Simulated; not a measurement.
# V_C (site 1) (0) in a 108-atom cell of SiC (P6_3mc)

How does the lattice of SiC (P6_3mc) respond to V_C (site 1) at charge 0, and which states lie at the filling edge? The model is a cell of 108 host atoms with 1 C taken out.

Calculated with an electronic-structure code; plane-wave PAW DFT, r2SCAN; relaxation and single points of a defect supercell.

## Step 1: Set-up

The cell holds 107 atoms: 54 Si and 53 C. Its edges and angles: a = 8.959 Å, b = 8.959 Å, c = 14.655 Å, α = 90.0°, β = 90.0°, γ = 120.0°. It derives from SiC (space group P6_3mc). Nearest the centre at fractional (0.556, 0.444, 0.542): Si88 at 1.83 Å, Si53 at 1.83 Å, Si100 at 1.83 Å, Si51 at 1.83 Å, C47 at 2.99 Å, C94 at 2.99 Å, C11 at 2.99 Å, C106 at 2.99 Å.

Screening for the image-charge correction: ε∞ = (7.09, 7.09, 7.35), ε0 = (10.43, 10.43, 10.95), computed on the host (DFPT, PBEsol, on the r2SCAN cell), and a cell off the functional's own equilibrium shifts the ionic part.

The relaxed host is scaled by −3.0 % along all axes; the dielectric constants are those of the unstrained host.

The cell's shortest repeat is 9.0 Å.

## Step 2: Relaxation, r2SCAN

Random displacements of about 0.05 Å break the site symmetry at the start, so that the relaxation can reach a distorted minimum if there is one. Forces are taken at one point at (¼, ¼, ¼).

q0.relax/input.yaml reads:

```yaml
crystal:
  lattice:
    - [2.98630503, 0.0, 0.0]
    - [-1.49315251, 2.58621602, 0.0]
    - [0.0, 0.0, 14.65462847]
  atoms:
    - { symbol: Si, position: [0.33333333, 0.66666667, 0.8329854] }
    - { symbol: Si, position: [0.66666667, 0.33333333, 0.3329854] }
    - { symbol: Si, position: [0.66666667, 0.33333333, 0.66650102] }
    - { symbol: Si, position: [0.33333333, 0.66666667, 0.16650102] }
    - { symbol: Si, position: [0.0, 0.0, 0.49972248] }
    - { symbol: Si, position: [0.0, 0.0, 0.99972248] }
    - { symbol: C, position: [0.0, 0.0, 0.87436694] }
    - { symbol: C, position: [0.0, 0.0, 0.37436694] }
    - { symbol: C, position: [0.33333333, 0.66666667, 0.70799668] }
    - { symbol: C, position: [0.66666667, 0.33333333, 0.20799668] }
    - { symbol: C, position: [0.66666667, 0.33333333, 0.54152848] }
    - { symbol: C, position: [0.33333333, 0.66666667, 0.04152848] }
  supercell: [3, 3, 1]
  defects: [{ vacancy: 58 }]
basis:
  ecutwfc: 500
  xc_grid: 2
hamiltonian:
  xc: r2scan
  pseudopotentials: { kind: paw, paw: { folder: soft_1 } }
kpoints:
  mp_grid: { grid: [1, 1, 1], shift: [0.25, 0.25, 0.25] }
scf:
  occupations: { method: fixed }
  max_iter: 100
output:
  forces: true
  charged_corrections:
    epsilon: [7.09, 7.09, 7.35]
    static_epsilon: [10.43, 10.43, 10.95]
relax:
  f_tol: 0.02
  max_steps: 80
  random_displacement: { amplitude: 0.05, seed: 5888 }
checkpoint:
  write: "../q0.relax.run"
  compress: false
  write_wavefunctions: true
  write_every: 100000
```

On the command line:

```sh
$ dft run input.yaml --threads 8 --pin off --max-ram 15073MiB --backend cpu --events-out ev --progress --plain --runs-dir out
```

Numbers of over 12 decimals in the logs are rounded to 6 here.

What it wrote:

```text
[... repeated set-up lines and file paths are left out, and long positions are rounded to six places ...]
Engine: dft, aarch64-unknown-linux-gnu
Pseudopotentials: kind: paw
Pseudopotential: Si, paw, valence charge 4, recommended cutoff 500 eV (meta_gga), soft_1/Si.paw
Pseudopotential: C, paw, valence charge 4, recommended cutoff 500 eV (meta_gga), soft_1/C.paw
Functional definition: r2SCAN
  parameter k0 = 0.174
  parameter k1 = 0.065
  parameter a1 = 4.9479
  exchange = r2scan_x(k0 = k0, k1 = k1, a1 = a1)
  correlation = r2scan_c
Crystal: 107 atoms, lattice volume = 1018.630 Å³
Basis set: ecut = 500 eV, 25889 PW (Γ), exchange–correlation on 144×144×216 points (8 copies of the dense FFT grid, shifted against one another)
Bands: 321, of which v1, the nominal top of the filled ones, is band 214 counted from 1 (213 counted from 0)
Symmetry: 1 space group operations
k-points: 1
Non-local potential: Si, projectors of the file, l = 0: 2, l = 1: 2, l = 2: 1
Non-local potential: C, projectors of the file, l = 0: 2, l = 1: 2, l = 2: 1
PAW form: soft (Blöchl's): semilocal exchange-correlation on the pseudo side does not see the compensation charge
PAW frozen core: Si, regenerated for the run's functional (the file was generated under x = pbe(κ = 0.804, μ = 0.219515), c = pbe(β = 0.066725))
PAW frozen core: C, regenerated for the run's functional (the file was generated under x = pbe(κ = 0.804, μ = 0.219515), c = pbe(β = 0.066725))
PAW one-centre angular grid: Si, 302 points (default); XC on 160 Gauss nodes
PAW one-centre angular grid: C, 302 points (default); XC on 219 of its mesh's 2255 points in the sphere
Initial density: superposition of atomic densities (chi_scale 0.1, normalization cell, long waves kept (reshape's long-wave potential 0.15 eV rms))
Initial wavefunctions: pseudopotential atomic-orbital guess
Functional: x = r2scan, c = r2scan; τ floored in thin density (d = 2e-4 eV/Å³)
SCF iter   1: F=—  HF=-47935.173121 eV  |F-HF|=—  |Δ(HF+E_count)|=         —  Δρ=1.50e-1  dr2=2.69e2  dr2_τ=3.32e1  ethr=3.10e-3  ⟨swp⟩=5.0  Hψ=1102  notcnv=0  defer=105
preconditioner: auto → Resta (q_TF=auto, 2.361 Å⁻¹)  ε∞=3.8  [insulator: Δε(μ)=0.134 eV  Ē_g=14.437 eV  n_scr=244 (ndim 8)  ℏωp=24.1 eV  f_vac=0.000  ε∞_Penn≈3.8]
SCF iter   2: F=—  HF=-47866.358929 eV  |F-HF|=—  |Δ(HF+E_count)|=    6.88e1  Δρ=5.47e-2  dr2=2.89e1  dr2_τ=3.03e0  ethr=3.10e-3  ⟨swp⟩=4.0  Hψ=682  notcnv=0  defer=105
SCF iter   3: F=—  HF=-47867.088700 eV  |F-HF|=—  |Δ(HF+E_count)|=   7.30e-1  Δρ=1.91e-2  dr2=2.40e0  dr2_τ=9.24e-2  ethr=3.10e-3  ⟨swp⟩=3.0  Hψ=520  notcnv=0  defer=105
SCF iter   4: F=—  HF=-47867.651961 eV  |F-HF|=—  |Δ(HF+E_count)|=   5.63e-1  Δρ=2.80e-3  dr2=1.50e-1  dr2_τ=6.18e-3  ethr=5.61e-4  ⟨swp⟩=3.0  Hψ=437  notcnv=0  defer=105
SCF iter   5: F=—  HF=-47867.644756 eV  |F-HF|=—  |Δ(HF+E_count)|=   7.20e-3  Δρ=2.17e-3  dr2=1.01e-1  dr2_τ=1.76e-3  ethr=3.51e-5  ⟨swp⟩=3.0  Hψ=361  notcnv=0  defer=105
SCF iter   6: F=—  HF=-47867.640662 eV  |F-HF|=—  |Δ(HF+E_count)|=   4.09e-3  Δρ=1.13e-3  dr2=2.58e-2  dr2_τ=5.28e-4  ethr=2.36e-5  ⟨swp⟩=3.0  Hψ=226  notcnv=0  defer=105
SCF iter   7: F=—  HF=-47867.639377 eV  |F-HF|=—  |Δ(HF+E_count)|=   1.28e-3  Δρ=4.13e-4  dr2=3.09e-3  dr2_τ=2.44e-5  ethr=6.02e-6  ⟨swp⟩=2.0  Hψ=224  notcnv=0  defer=105
SCF iter   8: F=—  HF=-47867.639459 eV  |F-HF|=—  |Δ(HF+E_count)|=   8.17e-5  Δρ=1.54e-4  dr2=4.27e-4  dr2_τ=4.85e-6  ethr=7.23e-7  ⟨swp⟩=2.0  Hψ=322  notcnv=0  defer=105
SCF iter   9: F=—  HF=-47867.639457 eV  |F-HF|=—  |Δ(HF+E_count)|=   2.35e-6  Δρ=3.70e-5  dr2=2.60e-5  dr2_τ=1.67e-6  ethr=9.97e-8  ⟨swp⟩=2.0  Hψ=357  notcnv=0  defer=105
SCF iter  10: F=-47867.639454 eV  HF=-47867.639457 eV  |F-HF|=2.27e-6  |Δ(HF+E_count)|=   4.66e-8  Δρ=1.39e-5  dr2=3.71e-6  dr2_τ=6.22e-8  ethr=2.34e-9  ⟨swp⟩=5.0  Hψ=917  notcnv=0
SCF 1 converged in 10 iterations: F = -47867.639454 eV  dr2 = 3.71e-6
  greatest PAW one-centre occupation: 0.685 electrons in one spin orbital (limit 2), on the C atom at site 93 (counted from 0), in its partial waves of l = 0
relax step   1: F+E_penalty+E_count = -47867.63945446 eV  Δ(F+E_penalty+E_count) = +0.000e0 eV  max|allowed force component| = 3.049e0 eV/Å  Δτ_max = 0.0000 Å  (10 SCF iters, dr2 threshold 1.00e-5 eV, accepted)
[... the SCF cycles and remarks between the steps are left out from here to the last step ...]
relax step   2: F+E_penalty+E_count = -47871.54147850 eV  Δ(F+E_penalty+E_count) = -3.902e0 eV  max|allowed force component| = 1.647e0 eV/Å  Δτ_max = 0.1428 Å  (6 SCF iters, dr2 threshold 1.00e-4 eV, accepted)
relax step   3: F+E_penalty+E_count = -47872.56932954 eV  Δ(F+E_penalty+E_count) = -1.028e0 eV  max|allowed force component| = 1.242e0 eV/Å  Δτ_max = 0.1917 Å  (6 SCF iters, dr2 threshold 1.00e-4 eV, accepted)
relax step   4: F+E_penalty+E_count = -47872.94202564 eV  Δ(F+E_penalty+E_count) = -3.727e-1 eV  max|allowed force component| = 6.606e-1 eV/Å  Δτ_max = 0.0855 Å  (5 SCF iters, dr2 threshold 1.00e-4 eV, accepted)
relax step   5: F+E_penalty+E_count = -47872.97314823 eV  Δ(F+E_penalty+E_count) = -3.112e-2 eV  max|allowed force component| = 1.152e0 eV/Å  Δτ_max = 0.2000 Å  (6 SCF iters, dr2 threshold 1.00e-4 eV, accepted)
relax step   6: F+E_penalty+E_count = -47873.14653053 eV  Δ(F+E_penalty+E_count) = -1.734e-1 eV  max|allowed force component| = 2.628e-1 eV/Å  Δτ_max = 0.0981 Å  (5 SCF iters, dr2 threshold 1.00e-4 eV, accepted)
relax step   7: F+E_penalty+E_count = -47873.15963268 eV  Δ(F+E_penalty+E_count) = -1.310e-2 eV  max|allowed force component| = 1.664e-1 eV/Å  Δτ_max = 0.0636 Å  (5 SCF iters, dr2 threshold 4.32e-6 eV, accepted)
relax step   8: F+E_penalty+E_count = -47873.17184974 eV  Δ(F+E_penalty+E_count) = -1.222e-2 eV  max|allowed force component| = 2.447e-2 eV/Å  Δτ_max = 0.0259 Å  (5 SCF iters, dr2 threshold 1.73e-6 eV, accepted)
SCF iter   1: F=—  HF=-47873.171884 eV  |F-HF|=—  |Δ(HF+E_count)|=         —  Δρ=1.37e-4  dr2=1.90e-4  dr2_τ=1.56e-4  ethr=4.43e-7  ⟨swp⟩=5.0  Hψ=614  notcnv=0  defer=105
SCF iter   2: F=—  HF=-47873.171865 eV  |F-HF|=—  |Δ(HF+E_count)|=   1.87e-5  Δρ=7.58e-5  dr2=4.83e-5  dr2_τ=4.07e-7  ethr=4.44e-8  ⟨swp⟩=2.0  Hψ=396  notcnv=0  defer=105
SCF iter   3: F=—  HF=-47873.172037 eV  |F-HF|=—  |Δ(HF+E_count)|=   1.72e-4  Δρ=1.29e-5  dr2=1.30e-6  dr2_τ=1.36e-7  ethr=1.13e-8  ⟨swp⟩=2.0  Hψ=384  notcnv=0  defer=105
SCF iter   4: F=-47873.172037 eV  HF=-47873.172037 eV  |F-HF|=3.62e-8  |Δ(HF+E_count)|=   2.90e-7  Δρ=3.64e-6  dr2=8.28e-8  dr2_τ=3.73e-9  ethr=2.34e-11  ⟨swp⟩=3.0  Hψ=1171  notcnv=0
SCF 9 converged in 4 iterations: F = -47873.172037 eV  dr2 = 8.28e-8
relax step   9: F+E_penalty+E_count = -47873.17203741 eV  Δ(F+E_penalty+E_count) = -1.877e-4 eV  max|allowed force component| = 7.901e-3 eV/Å  Δτ_max = 0.0024 Å  (4 SCF iters, accepted)
NSCF: frozen V_eff on 1 k-points
the band table was solved once a step of the walk had ended and its energy, with any forces and stress, was formed, with the checks that follow a solve (1713 applications of the Hamiltonian). They found nothing against the state; [...]
iter 1 solved again at ethr=1.94e-11 eV; its pass at ethr=3.10e-3 eV (dr2=8.30e-8 eV) is discarded
SCF iter   1: F=—  HF=-47873.172037 eV  |F-HF|=—  |Δ(HF+E_count)|=         —  Δρ=3.64e-6  dr2=8.30e-8  dr2_τ=3.75e-9  ethr=1.94e-11  ⟨swp⟩=1.0  Hψ=894  notcnv=0
SCF iter   2: F=-47873.172037 eV  HF=-47873.172037 eV  |F-HF|=1.73e-8  |Δ(HF+E_count)|=   2.79e-8  Δρ=2.18e-6  dr2=2.99e-8  dr2_τ=6.23e-10  ethr=1.94e-11  ⟨swp⟩=4.0  Hψ=746  notcnv=0
SCF 10 converged in 2 iterations: F = -47873.172037 eV  dr2 = 2.99e-8
NSCF: frozen V_eff on 1 k-points
the band table was solved once a step of the walk had ended and its energy, with any forces and stress, was formed, with the checks that follow a solve (1033 applications of the Hamiltonian). They found nothing against the state; [...]
SCF converged after 2 iterations
Free energy (F): -47873.172037 eV
Harris-Foulkes:  -47873.172037 eV  (|F-HF|=1.73e-8)
Internal energy: -47873.172037 eV  (E = F + TS)
E sigma→0 (E₀):  -47873.172037 eV
Fermi energy:    11.395631 eV
--- Per-component energies (eV) ---
  E_band       = 1738.507673
  E_kinetic    = 7382.241554
  E_local      = -4848.058697  (includes V_loc(G=0)·N_el)
  E_nonlocal   = 2414.042728
  E_hartree    = 1715.788454
  E_xc         = -5519.495814
  E_vxc        = -6419.248859  (∫ρ·V_xc dr)
  E_paw        = -33394.082686  (= ΣΔE_a)
  E_vpaw       = -519.202719  (= ΣTr[D̂ρ^β])
  E_aug_tail   = 0.000772  (compensation charges beyond the density's cutoff)
  E_vtau       = 297.156065  (kinetic-family band-sum trace: ∫τ·v_τ [+ j·A + Jᵃ·Aᵃ] dr)
  E_ewald      = -15618.167945
  E_core_change = -5.440403  (= ΣΔE_core)
  E_smearing   = -0.000000  (= −TS)
  E_closure    = -0.000000  (closes the sum)
  Σ components = -47873.172037   (vs F -47873.172037, Δ=0.00e0)
--- Forces (eV/Å), atoms counted from 1 ---
  atom   1  Si     0.00004723     0.00160141    -0.00105089
  atom   2  Si     0.00189343     0.00045839    -0.00014721
  [... 8 atoms left out ...]
  atom  11  C     -0.00273246    -0.00422254     0.00003950
  [... 11 atoms left out ...]
  atom  23  C     -0.00077574     0.00133397     0.00248889
  [... 23 atoms left out ...]
  atom  47  C      0.00105078    -0.00294080     0.00192057
  [... 3 atoms left out ...]
  atom  51  Si     0.00008383    -0.00100176     0.00292784
  [... 1 atom left out ...]
  atom  53  Si     0.00298224    -0.00789999    -0.00273632
  [... 16 atoms left out ...]
  atom  70  C     -0.00135714     0.00118532     0.00154623
  [... 17 atoms left out ...]
  atom  88  Si    -0.00241692    -0.00347530    -0.00184945
  [... 5 atoms left out ...]
  atom  94  C      0.00298474     0.00133242     0.00289844
  [... 5 atoms left out ...]
  atom 100  Si     0.00228604     0.00306580     0.00185695
  [... 5 atoms left out ...]
  atom 106  C      0.00038870     0.00021764     0.00059369
  [... 1 atom left out ...]
  max |Σ_I F_I| component: 4.39e-2 eV/Å
--- Band table (eV) ---
  k-point 0: bands = ["-6.0033", "-5.7018", "-5.4934", "-5.4590", [... 313 left out ...] "19.9023", "19.9213", "19.9443", "19.9655"]
--- Relaxed structure (9 steps of the walk, 9 accepted, 0 SCFs on fresh bases) ---
  F+E_penalty+E_count = -47873.17203741 eV   max|allowed force component| = 7.901e-3 eV/Å
  atoms:
    - { symbol: Si, position: [0.112733, 0.223455, 0.832753] }
    - { symbol: Si, position: [0.217443, 0.105396, 0.332129] }
    [... 8 atoms left out ...]
    - { symbol: C, position: [0.218291, 0.103740, 0.540589] }
    [... 11 atoms left out ...]
    - { symbol: C, position: [0.230271, 0.439809, 0.540926] }
    [... 23 atoms left out ...]
    - { symbol: C, position: [0.550241, 0.105020, 0.541083] }
    [... 3 atoms left out ...]
    - { symbol: Si, position: [0.572763, 0.473754, 0.658780] }
    [... 1 atom left out ...]
    - { symbol: Si, position: [0.343580, 0.320885, 0.495528] }
    [... 16 atoms left out ...]
    - { symbol: C, position: [0.553988, 0.779611, 0.543280] }
    [... 17 atoms left out ...]
    - { symbol: Si, position: [0.639814, 0.322821, 0.496817] }
    [... 5 atoms left out ...]
    - { symbol: C, position: [0.873587, 0.440356, 0.541132] }
    [... 5 atoms left out ...]
    - { symbol: Si, position: [0.664427, 0.660513, 0.515579] }
    [... 5 atoms left out ...]
    - { symbol: C, position: [0.892757, 0.781834, 0.543521] }
    [... 1 atom left out ...]
```

Wall time 1.8 min (8 threads of Arm Neoverse V2, shared host); peak memory 2.8 GiB.

Relaxation path:

| step | energy less that of the first step (eV) | largest force component (eV/Å) |
| --- | --- | --- |
| 1 | 0.0000 | 3.0493 |
| 2 | -3.9020 | 1.6466 |
| 3 | -4.9299 | 1.2422 |
| 4 | -5.3026 | 0.6606 |
| 5 | -5.3337 | 1.1523 |
| 6 | -5.5071 | 0.2628 |
| 7 | -5.5202 | 0.1664 |
| 8 | -5.5324 | 0.0245 |
| 9 | -5.5326 | 0.0079 |

The atoms that moved most (Å, from the sites as typed, ahead of the random displacement, the mean shift of all atoms taken out):

| atom | dx | dy | dz | length |
| --- | --- | --- | --- | --- |
| Si51 | 0.024 | 0.229 | -0.116 | 0.258 |
| Si100 | 0.009 | -0.046 | 0.229 | 0.234 |
| Si88 | -0.192 | -0.080 | -0.046 | 0.213 |
| Si53 | 0.149 | -0.095 | -0.065 | 0.188 |
| C45 | 0.007 | 0.137 | -0.114 | 0.178 |
| C103 | -0.009 | -0.082 | 0.135 | 0.158 |
| C94 | -0.117 | -0.030 | -0.009 | 0.121 |
| C23 | 0.094 | -0.034 | -0.012 | 0.101 |

The largest force component ends at 0.0079 eV/Å, within the tolerance of 0.02 eV/Å. The energy fell by 5.53 eV, counted from the randomly displaced start.

Neighbours of the ideal centre at the end:

| atom | distance (Å) |
| --- | --- |
| Si100 | 1.719 |
| Si51 | 1.733 |
| Si88 | 1.735 |
| Si53 | 1.784 |
| C45 | 2.819 |
| C103 | 2.834 |
| C94 | 2.868 |
| C23 | 2.894 |

Among the atoms that came to bonding distance: Si51–Si100 2.55 Å (from 2.99).

(Continued in part 2 of 2.)

[Logs are printed without paths, hosts, clocks, repeated set-up lines and the standing remarks that a program may print on its own settings, such as how far it seeks lower states.]

[Hosts, paths, dates, database ids (printed as entryN), source tags and the programs' standing remarks are cut or masked in the printed files.]

[A defect's name tells the site on which it was built; relaxed atoms can leave that site.]

[For some hosts the program warned that the k-mesh of the response run may be too coarse for force constants and the static dielectric constant; such warnings are not shown here.]
